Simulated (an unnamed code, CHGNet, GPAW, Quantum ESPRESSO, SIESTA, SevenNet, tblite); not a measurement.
# GPAW on P3N5 (Imm2) (96 atoms): settings against a plane-wave reference

Wanted: GPAW inputs and outputs for P3N5 (Imm2) (96 atoms), checked against a plane-wave reference.

Calculated with GPAW 26.7.0; the method is named at each step.

## (1) Set-up

The cell holds 96 atoms: 36 P and 60 N. Cell: a = 7.839 Å, b = 12.872 Å, c = 8.801 Å, α = 90.0°, β = 90.0°, γ = 90.0°. It derives from P3N5 (Imm2), repeated 3×1×2. P3N5, space group Imm2, structure from the Crystallography Open Database, 3 x 1 x 2 conventional cells; positions as listed. Then every atom was moved at random, 0.02 Å r.m.s. a Cartesian component.

The yardstick, on the same geometry:

* method: Kohn-Sham DFT, PBE, SSSP efficiency 1.3.0 pseudopotentials, plane waves (Quantum ESPRESSO 7.5); sssp-pbe-1.3.0-efficiency, cutoffs 60/480 Ry, Γ point
* r.m.s. force component: 1.312 eV/Å
* longest force: 3.931 eV/Å
* pressure: 7.996 GPa
* gap (highest filled to lowest empty level): 2.542 eV
* time: 3.7 min on 4 MPI ranks of Arm Neoverse V2, shared host
* CPU time: 15 min

## (2) PBE, LCAO dzp, h 0.18 Å

Method: Kohn-Sham DFT, PBE, PAW, atomic orbitals (dzp).

run.py

```python
import numpy as np
from ase.io import read
from gpaw import GPAW, FermiDirac
from ase.parallel import parprint as print

atoms = read("structure.xyz")
atoms.calc = GPAW(
    mode="lcao",
    basis="dzp",
    h=0.18,
    xc="PBE",
    kpts={"size": (1, 1, 1), "gamma": True},
    occupations=FermiDirac(0.05),
    maxiter=200,
    symmetry={"point_group": False},
    txt="gpaw.txt",
)
energy = atoms.get_potential_energy(force_consistent=True)
forces = atoms.get_forces()
print(f"energy {energy:.6f} eV")
print("forces (eV/A)")
for i, (a, f) in enumerate(zip(atoms, forces)):
    print(f"{i:4d} {a.symbol:2s} {f[0]:10.5f} {f[1]:10.5f} {f[2]:10.5f}")
print(f"Fermi level {atoms.calc.get_fermi_level():.4f} eV")
for k in range(len(atoms.calc.get_ibz_k_points())):
    for s in range(atoms.calc.get_number_of_spins()):
        e = atoms.calc.get_eigenvalues(kpt=k, spin=s)
        n = np.searchsorted(e, atoms.calc.get_fermi_level())
        print(f"k {k} spin {s} levels about the Fermi level:", np.round(e[max(n - 6, 0):n], 4).tolist(), "|", np.round(e[n:n + 6], 4).tolist())
```

structure.xyz

```xyz
96
Lattice="7.83930 0.00000 0.00000 0.00000 12.87210 0.00000 0.00000 0.00000 8.80060" Properties=species:S:1:pos:R:3 pbc="T T T"
P 7.82997 4.12178 2.36455
P 0.01709 8.75831 2.37247
P 1.31481 10.55203 0.18736
P 1.28698 2.34041 0.17267
P 0.02070 0.03463 3.01517
P 1.29090 6.42305 0.78158
N 1.29646 5.07933 1.83510
N 1.30469 7.80693 1.87286
N 0.00196 11.51628 4.02073
N 7.80888 1.34810 4.02557
N 1.32516 12.87133 2.10405
N 7.81116 6.48548 4.34908
N 0.00862 2.87318 1.25215
N 0.03214 9.93456 1.24713
N 1.32241 9.34424 3.44323
N 1.28674 3.52245 3.44315
P 7.83420 4.10028 6.76150
P 7.79564 8.78173 6.76449
P 1.31246 10.54997 4.59823
P 1.30611 2.30784 4.60447
P 7.83271 12.87030 7.42832
P 1.31355 6.44969 5.24190
N 1.29662 5.04908 6.26075
N 1.31183 7.80307 6.26286
N 0.02924 11.50689 8.43907
N 0.01811 1.33484 8.47269
N 1.30242 0.00270 6.53357
N 0.03528 6.41558 8.71145
N 7.83483 2.90189 5.66926
N 7.83640 9.95039 5.64523
N 1.29733 9.31296 7.82417
N 1.31034 3.52567 7.85374
P 2.66967 4.08599 2.38927
P 2.59402 8.76539 2.39658
P 3.90523 10.54740 0.20567
P 3.86964 2.32985 0.16193
P 2.61401 0.00541 3.06974
P 3.91918 6.43142 0.83535
N 3.89888 5.10495 1.82551
N 3.91855 7.82096 1.84857
N 2.58924 11.51538 4.09281
N 2.59747 1.32428 4.03798
N 3.90483 12.86489 2.13388
N 2.67281 6.43270 4.32726
N 2.60469 2.92029 1.22795
N 2.61174 9.92954 1.24264
N 3.92396 9.32931 3.47263
N 3.92200 3.52696 3.41419
P 2.63275 4.07621 6.78746
P 2.60618 8.76899 6.80682
P 3.91432 10.50350 4.59022
P 3.92921 2.30668 4.61873
P 2.57129 12.86206 7.44768
P 3.94184 6.41764 5.24797
N 3.90930 5.08422 6.26339
N 3.95375 7.75969 6.26735
[... 36 atom lines left out ...]
N 5.22913 2.87215 5.64418
N 5.24614 9.96468 5.61408
N 6.53351 9.38428 7.85392
N 6.51940 3.54086 7.84512
```

Started as:

```console
> OMP_NUM_THREADS=1 mpirun -np 2 gpaw python run.py > output.txt
```

The program printed:

```text
energy -651.733307 eV
forces (eV/A)
   0 P     1.30662   -1.59552    2.59303
   1 P    -0.56969    0.93315    3.12577
   2 P    -0.81550   -2.50233    2.12350
   3 P     0.43452    0.28178    2.78180
   4 P    -1.23946   -1.59621   -0.85436
   5 P     1.96993    0.23401    3.41666
   6 N     0.55162    1.13492   -0.41841
   7 N    -0.02399   -3.17365   -1.57685
   8 N     0.16902    0.91381    0.02116
   9 N     1.24443   -0.76457    0.24468
  10 N     0.17812    0.16587    0.31958
  11 N     1.37740   -0.20849   -0.28697
  12 N    -0.48836   -1.09852   -1.22857
  13 N    -1.14170    2.87628   -2.52624
  14 N    -0.50027   -1.45320   -0.95518
  15 N     1.05878    1.52880   -1.27736
  16 P     0.14791   -0.50384    3.21183
  17 P     2.30258    0.10011    3.05799
  18 P    -0.49661   -1.33152    1.63731
  19 P    -0.49620    1.81386    1.41854
  20 P    -0.40033    0.08576    0.67083
  21 P     0.27647   -0.18420   -0.58658
  22 N     0.69405    2.26975   -1.15978
  23 N    -0.39752   -2.18180   -1.12324
[...]
88 N     0.03913    0.52810    0.06720
  89 N     0.03416   -1.59367   -0.92353
  90 N     1.05000   -0.16589   -0.93787
  91 N     0.14938    0.09028    0.38516
  92 N     0.08564   -1.55378   -1.72222
  93 N    -0.24768    0.62880    0.04373
  94 N    -0.08196   -2.98860   -2.58862
  95 N     0.70024    1.66493   -1.64489
Fermi level 10.3815 eV
k 0 spin 0 levels about the Fermi level: [8.3935, 8.4671, 8.5418, 8.6957, 8.8173, 9.2261] | [11.6776, 11.8528, 11.8926, 11.9181, 12.0796, 12.1621]
```

gpaw.txt:

```text
Input parameters:
  mode=LCAO(),
  basis={'default': 'dzp'},
  h=0.18,
  kpts=MonkhorstPack(size=(1, 1, 1), gamma=True),
  maxiter=200,
  occupations=Occupations(name='fermi-dirac', width=0.05, fixmagmom=False),
  symmetry=Symmetry(point_group=False),
  xc=XC(name='PBE')
Unit cell  # Å
| periodic |        x |         y |        z |   lengths |    angles |
|----------|----------|-----------|----------|-----------|-----------|
|      yes | 7.839300 |  0.000000 | 0.000000 |  7.839300 | 90.000000 |
|      yes | 0.000000 | 12.872100 | 0.000000 | 12.872100 | 90.000000 |
|      yes | 0.000000 |  0.000000 | 8.800600 |  8.800600 | 90.000000 |
Number of symmetries: 1
Symmetry operations  # r_c * U_cc + t_c -> r_c
|   | kind |            matrix            |
|---|------|------------------------------|
| 0 |  E   |  1, 0, 0,  0, 1, 0,  0, 0, 1 |
BZ-sampling:
  Number of BZ points: 1
  Number of IBZ points: 1
  Monkhorst-Pack size: [1, 1, 1]
  Monkhorst-Pack shift: [0, 0, 0]
[... lines left out ...]
        l=0, rc=2.6094 Bohr: 2s-dz split-valence wave
        l=1, rc=3.2656 Bohr: 2p-dz split-valence wave
        l=2, rc=6.0625 Bohr: d-type Gaussian polarization
      Number of RI-basis functions 0
Reference energy: -423808.181967  # eV
eigensolver:
density mixing:
  MSR1-Mixer
occupation numbers:
  Fermi-Dirac:
    width: 0.0500  # eV
FastPoissonSolver using
    Stencil: 6*3+1=19 point O(h^6) finite-difference Laplacian
xc functional:
  name: PBE with 2 nearest neighbor stencil
interpolation: tri-quintic # 5. degree polynomial
convergence criteria:
- Maximum [total energy] change in last 3 cyles: 0.0005 eV / valence electron
- Maximum integral of absolute [dens]ity change: 0.0001 electrons / valence electron
- Maximum integral of absolute [eigenst]ate change: 4e-08 eV^2 / valence electron
maximum number of iterations: 200
SCF iterations
|iter     |      energy | eigst |  dens |
|---------|-------------|-------|-------|
|iter:   1| -721.994394 |      c|       |
|iter:   2| -704.774472 |      c| -0.70 |
|iter:   3| -651.010573 |      c| -0.75 |
|iter:   4| -651.561768 |      c| -1.47 |
|iter:   5| -651.759932 |      c| -1.78 |
|iter:   6| -651.734024c|      c| -2.63 |
|iter:   7| -651.733941c|      c| -3.27 |
|iter:   8| -651.733343c|      c| -3.51 |
|iter:   9| -651.733317c|      c| -3.93 |
|iter:  10| -651.733307c|      c| -4.30c|
Converged in 10 steps
Energy contributions relative to reference atoms: (reference = -423808.181967)
Energy contributions:
  Kinetic:         623.329470
  Coulomb:        -395.128110
  Zero:              8.674696
  External:          0.000000
  Xc:             -888.609363
  Entropy:          -0.000000
  Spinorbit:         0.000000
  ----------------------------
  Free energy:    -651.733307
  Extrapolated:   -651.733307
dipole moment: (4.527199, 132.317071, -8.169216)  # |e|*Ang
Fermi level: 10.382
Eigenvalues  # (at kpt = [0.000, 0.000, 0.000])
| band index |      eig [eV] | occ [0-2] |
|------------|---------------|-----------|
|          0 |       -12.831 |     2.000 |
|        ... |               |           |
|        232 |         8.331 |     2.000 |
|        233 |         8.353 |     2.000 |
[...]
|        247 |        12.359 |     0.000 |
|        ... |               |           |
|        291 |        15.833 |     0.000 |
Gap: 2.452 eV
Transition (v -> c):
  (s=0, k=0, n=239, [0.00, 0.00, 0.00]) -> (s=0, k=0, n=240, [0.00, 0.00, 0.00])
No difference between direct/indirect transitions
```

Banners, paths, timers and routine set-up lines are dropped from the logs unmarked, and long logs keep their key lines alone; longer cuts are marked.

Numbers from this run, and their distance from the reference:

| Item | Value |
| --- | --- |
| r.m.s. force component | 1.422 eV/Å |
| r.m.s. difference of force components | 277 meV/Å |
| longest difference of force vectors | 1066 meV/Å |
| force difference over r.m.s. force | 21.11 % |
| slope of forces against the reference's | 1.065 |
| correlation of force components | 0.9827 |
| gap (highest filled to lowest empty level) | 2.451 eV |
| gap difference | -0.0904 eV |

Length of the force difference by element (eV/Å):

```csv
element,atoms,mean,most
N,60,0.43,1.1
P,36,0.34,0.58
```

Levels nearest the highest filled one (eV from it): -0.83, -0.76, -0.68, -0.53, -0.41, 0.00, 2.45, 2.63, 2.67, 2.69, 2.85, 2.94.

The surroundings of N32, picked at random, nearest first, numbered as they follow in the input and with coordinates relative to it.

```csv
atom,x,y,z,distance (Å),bonds,Fx,Fy,Fz (eV/Å)
N32,0.00,0.00,0.00,0.00,3,-0.02,2.01,-2.13
P4,-0.02,-1.19,1.12,1.63,5,0.43,0.28,2.78
P49,1.32,0.55,-1.07,1.79,5,-0.74,0.19,2.60
P17,-1.32,0.57,-1.09,1.80,5,0.15,-0.50,3.21
N23,-0.01,1.52,-1.59,2.20,3,0.69,2.27,-1.16
N45,1.29,-0.61,2.17,2.60,3,0.18,-1.98,-1.61
N58,1.30,-2.17,0.61,2.61,3,-0.82,-1.89,-0.97
N26,-1.29,-2.19,0.62,2.62,3,-0.69,-1.34,-0.89
N64,2.62,0.02,-0.02,2.62,3,-0.30,1.32,-1.28
N29,-1.31,-0.62,-2.18,2.62,3,0.17,-3.38,-2.90
N96,-2.63,0.02,-0.01,2.63,3,0.70,1.66,-1.64
N13,-1.30,-0.65,2.20,2.64,3,-0.49,-1.10,-1.23
N61,1.34,-0.61,-2.22,2.66,3,-0.75,-2.63,-2.08
```

Atoms are counted from 1 here, from 0 in the log.

Forces lie 21 % from the reference's.

The forces add up to 0.71 eV/Å instead of zero, usually a sign of too coarse a grid.

## (3) PBE, LCAO sz(dzp), h 0.18 Å

Method: Kohn-Sham DFT, PBE, PAW, atomic orbitals (sz(dzp)).

Edit run.py of step 2 so:

```diff
@@ -3,3 +3,2 @@
 from gpaw import GPAW, FermiDirac
-from ase.parallel import parprint as print
 
@@ -8,3 +7,3 @@
     mode="lcao",
-    basis="dzp",
+    basis="sz(dzp)",
     h=0.18,
```

structure.xyz is that of step 2.

Started as:

```console
> OMP_NUM_THREADS=1 python run.py > output.txt
```

The program printed:

```text
energy -393.326579 eV
forces (eV/A)
   0 P     1.68004   -0.83457    4.68460
   1 P    -1.35206   -0.15426    5.67553
   2 P    -1.14125   -1.81538    4.21042
   3 P     0.75247   -0.98573    5.00809
   4 P    -1.44146   -1.65404    0.68775
   5 P     2.73944    0.65677    4.81954
   6 N     0.99702    1.40733   -0.87922
   7 N     0.13739   -4.20727   -2.51344
   8 N     0.12635    1.36603   -0.50874
   9 N     1.52195   -0.97515   -0.10405
  10 N     0.49124    0.04470   -4.99725
  11 N     1.54653    0.02503   -4.94776
[...]
91 N     0.16213    0.01440   -4.67428
  92 N     0.30111   -1.61367   -1.39106
  93 N    -0.25582    0.38546    0.81340
  94 N    -0.00127   -3.19787   -2.50941
  95 N     0.88587    1.69127   -1.19616
Fermi level 12.1311 eV
k 0 spin 0 levels about the Fermi level: [9.9205, 9.9583, 10.0269, 10.0884, 10.1842, 10.5562] | [13.3401, 13.5225, 13.7385, 13.7657, 13.7886, 13.9807]
```

gpaw.txt:

```text
Input parameters:
  mode=LCAO(),
  basis={'default': 'sz(dzp)'},
  h=0.18,
  kpts=MonkhorstPack(size=(1, 1, 1), gamma=True),
  maxiter=200,
  occupations=Occupations(name='fermi-dirac', width=0.05, fixmagmom=False),
  symmetry=Symmetry(point_group=False),
  xc=XC(name='PBE')
[... lines left out ...]
  Fermi-Dirac:
[... lines left out ...]
convergence criteria:
- Maximum [total energy] change in last 3 cyles: 0.0005 eV / valence electron
[... lines left out ...]
Converged in 10 steps
[... lines left out ...]
  Free energy:    -393.326579
[... lines left out ...]
Fermi level: 12.131
[... lines left out ...]
|          0 |       -13.235 |     2.000 |
|        ... |               |           |
|        232 |         9.810 |     2.000 |
|        233 |         9.832 |     2.000 |
[...]
|        247 |        14.109 |     0.000 |
|        ... |               |           |
|        291 |        17.823 |     0.000 |
Gap: 2.784 eV
Transition (v -> c):
  (s=0, k=0, n=239, [0.00, 0.00, 0.00]) -> (s=0, k=0, n=240, [0.00, 0.00, 0.00])
No difference between direct/indirect transitions
```

Compared with the plane-wave run:

```yaml
r_m_s_force_component: 2.228 eV/Å
r_m_s_difference_of_force_components: 1546 meV/Å
longest_difference_of_force_vectors: 6339 meV/Å
force_difference_over_r_m_s_force: 117.8 %
slope_of_forces_against_the_reference_s: 1.248
correlation_of_force_components: 0.735
spacing_of_highest_filled_and_lowest_empty_level: 2.784 eV
gap_difference: 0.242 eV
```

This is a coarse setting, run to see what it loses.

Against the first run (21 %), the force difference from the reference is 118 %, with 384 basis functions against 1248: the smaller basis costs accuracy.

The forces add up to 0.77 eV/Å instead of zero, usually a sign of too coarse a grid.

## (4) PBE, grid h 0.2 Å

Method: Kohn-Sham DFT, PBE, PAW, finite differences on a real-space grid.

Edit run.py of step 3 so:

```diff
@@ -3,2 +3,3 @@
 from gpaw import GPAW, FermiDirac
+from ase.parallel import parprint as print
 
@@ -6,5 +7,4 @@
 atoms.calc = GPAW(
-    mode="lcao",
-    basis="sz(dzp)",
-    h=0.18,
+    mode="fd",
+    h=0.2,
     xc="PBE",
@@ -14,2 +14,3 @@
     symmetry={"point_group": False},
+    nbands=286,
     txt="gpaw.txt",
```

structure.xyz is that of step 3.

Started as:

```console
> OMP_NUM_THREADS=1 mpirun -np 2 gpaw python run.py > output.txt
```

The program printed:

```text
energy -703.364494 eV
forces (eV/A)
   0 P     1.27186   -1.76543    2.32639
   1 P    -0.46059    1.13069    2.69176
   2 P    -0.80466   -2.60305    1.82260
   3 P     0.37819    0.54063    2.48203
   4 P    -1.22064   -1.58920   -0.90923
   5 P     1.91569    0.16747    3.15903
[...]
93 N    -0.08505    0.45132   -0.06186
  94 N    -0.23869   -2.42254   -2.67280
  95 N     0.53387    1.50816   -1.83061
Fermi level 10.2408 eV
k 0 spin 0 levels about the Fermi level: [8.193, 8.2665, 8.3393, 8.4681, 8.5917, 8.9858] | [11.5301, 11.7156, 11.7498, 11.7797, 11.9324, 12.0216]
```

gpaw.txt:

```text
Input parameters:
  mode=FD(),
  h=0.2,
  kpts=MonkhorstPack(size=(1, 1, 1), gamma=True),
  maxiter=200,
  nbands=286,
  occupations=Occupations(name='fermi-dirac', width=0.05, fixmagmom=False),
[... lines left out ...]
  Converge bands: occupied
[... lines left out ...]
  Fermi-Dirac:
[... lines left out ...]
convergence criteria:
- Maximum [total energy] change in last 3 cyles: 0.0005 eV / valence electron
[... lines left out ...]
Converged in 20 steps
[... lines left out ...]
  Free energy:    -703.364494
[... lines left out ...]
Fermi level: 10.241
[... lines left out ...]
|        ... |               |           |
|        232 |         8.130 |     2.000 |
|        233 |         8.152 |     2.000 |
[...]
|        247 |        12.262 |     0.000 |
|        ... |               |           |
|        285 |        15.867 |     0.000 |
Gap: 2.544 eV
Transition (v -> c):
  (s=0, k=0, n=239, [0.00, 0.00, 0.00]) -> (s=0, k=0, n=240, [0.00, 0.00, 0.00])
No difference between direct/indirect transitions
```

Compared with the plane-wave run:

```yaml
r_m_s_force_component: 1.336 eV/Å
r_m_s_difference_of_force_components: 105.2 meV/Å
longest_difference_of_force_vectors: 332.1 meV/Å
force_difference_over_r_m_s_force: 8.019 %
slope_of_forces_against_the_reference_s: 1.016
correlation_of_force_components: 0.9972
spacing_of_highest_filled_and_lowest_empty_level: 2.544 eV
gap_difference: 0.0024 eV
```

Against the first run (21 %), the force difference from the reference is 8.0 % (20 SCF steps against 10).

The difference per atom is largest on N (0.22 eV/Å on average, against 0.029 on P). The forces add up to 6.7 eV/Å instead of zero, usually a sign of too coarse a grid.

(Continued in part 2 of 2.)

[Also dropped from logs without a mark: logging warnings of Python, and SIESTA's first energy breakdown and zero terms.]

[Logs are printed without paths, hosts, clocks, repeated set-up lines and the standing remarks that a program may print on its own settings, such as how far it seeks lower states.]

[Hosts, paths, dates, database ids (printed as entryN), source tags and the programs' standing remarks are cut or masked in the printed files.]
